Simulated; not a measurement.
## Cu (Fm-3m, 1 atom in the cell): heat capacity C_V against temperature, fitted and tested on a withheld row

System: Cu (Fm-3m, 1 atom in the cell), 1 Cu in the cell. Cell as run: a = 2.520, b = 2.520, c = 2.520 Å, angles 60.0, 60.0, 60.0°, 1 atoms. From the study “Lattice dynamics of Cu (Fm-3m, 1 atom in the cell)”.

Method: DFT PBEsol, scalar-relativistic, plane waves, PAW; PAW set soft_1. Settings shared by all rows: cutoff 420 eV, 24×24×24 k-mesh, 4×4×4 q-mesh, Methfessel-Paxton occupations, smearing width 0.2 eV, PAW set soft 1. These are harmonic frequencies at zero temperature: anharmonic shifts, linewidths and thermal expansion are left out.

Harmonic thermodynamic functions per atom, from the density of states. Interpolated from a 4×4×4 q mesh.

Results; the value marked ? is withheld:

```csv
temperature (K),heat capacity C_V (J/mol-atom/K)
0,0.00
50,5.50
100,15.16
200,21.74
300,?
400,24.08
500,24.38
600,24.55
700,24.66
800,24.72
900,24.77
1000,24.80
```

Q: What heat capacity C_V should the row at temperature = 300 K hold? Fit a suitable law to the other rows.

**Law.** At high temperature the harmonic heat capacity approaches 3R as C_V = 3R (1 − Θ²/20T² + b/T⁴), a parabola in 1/T², with Θ the second-moment Debye temperature. Only rows above 0.85 × 3R are used. In symbols, C_V = c0 + c1 w + c2 w², w = 10⁴/T², with heat capacity C_V in J/mol-atom/K.

**Fit.** Least squares on 8 rows gives c0 = 24.9421, c1 = -14.1755 and c2 = 5.4686.

```csv
temperature (K),w,computed,fit,computed − fit
200,0.25,21.74,21.740,0.000
400,0.0625,24.08,24.077,0.003
500,0.04,24.38,24.384,-0.004
600,0.027778,24.55,24.553,-0.003
700,0.020408,24.66,24.655,0.005
800,0.015625,24.72,24.722,-0.002
900,0.012346,24.77,24.768,0.002
1000,0.01,24.80,24.801,-0.001
```

The intercept, 24.94, stands against 3R = 24.94 J/(mol K). From the linear term, Θ = √(−20 × 10⁴ c1 / c0) = 337 K.

**Prediction.** At temperature = 300 K, w = 0.11111, so the law predicts 23.435 J/mol-atom/K. The computed value is 23.44 J/mol-atom/K, within one unit of its last digit of the prediction. The row lies between fitted rows, so this is an interpolation. The miss is of the size of the rounding of the printed values.

Cost of the run (DFPT phonons, PBEsol, Cu, 1 atom, k-mesh 24×24×24, cutoff 420 eV, q-mesh 4×4×4): 5.1 min of wall time on 4 threads of Arm Neoverse V2, shared host.

[Logs are printed without paths, hosts, clocks, repeated set-up lines and the standing remarks that a program may print on its own settings, such as how far it seeks lower states.]

[Hosts, paths, dates, database ids (printed as entryN), source tags and the programs' standing remarks are cut or masked in the printed files.]
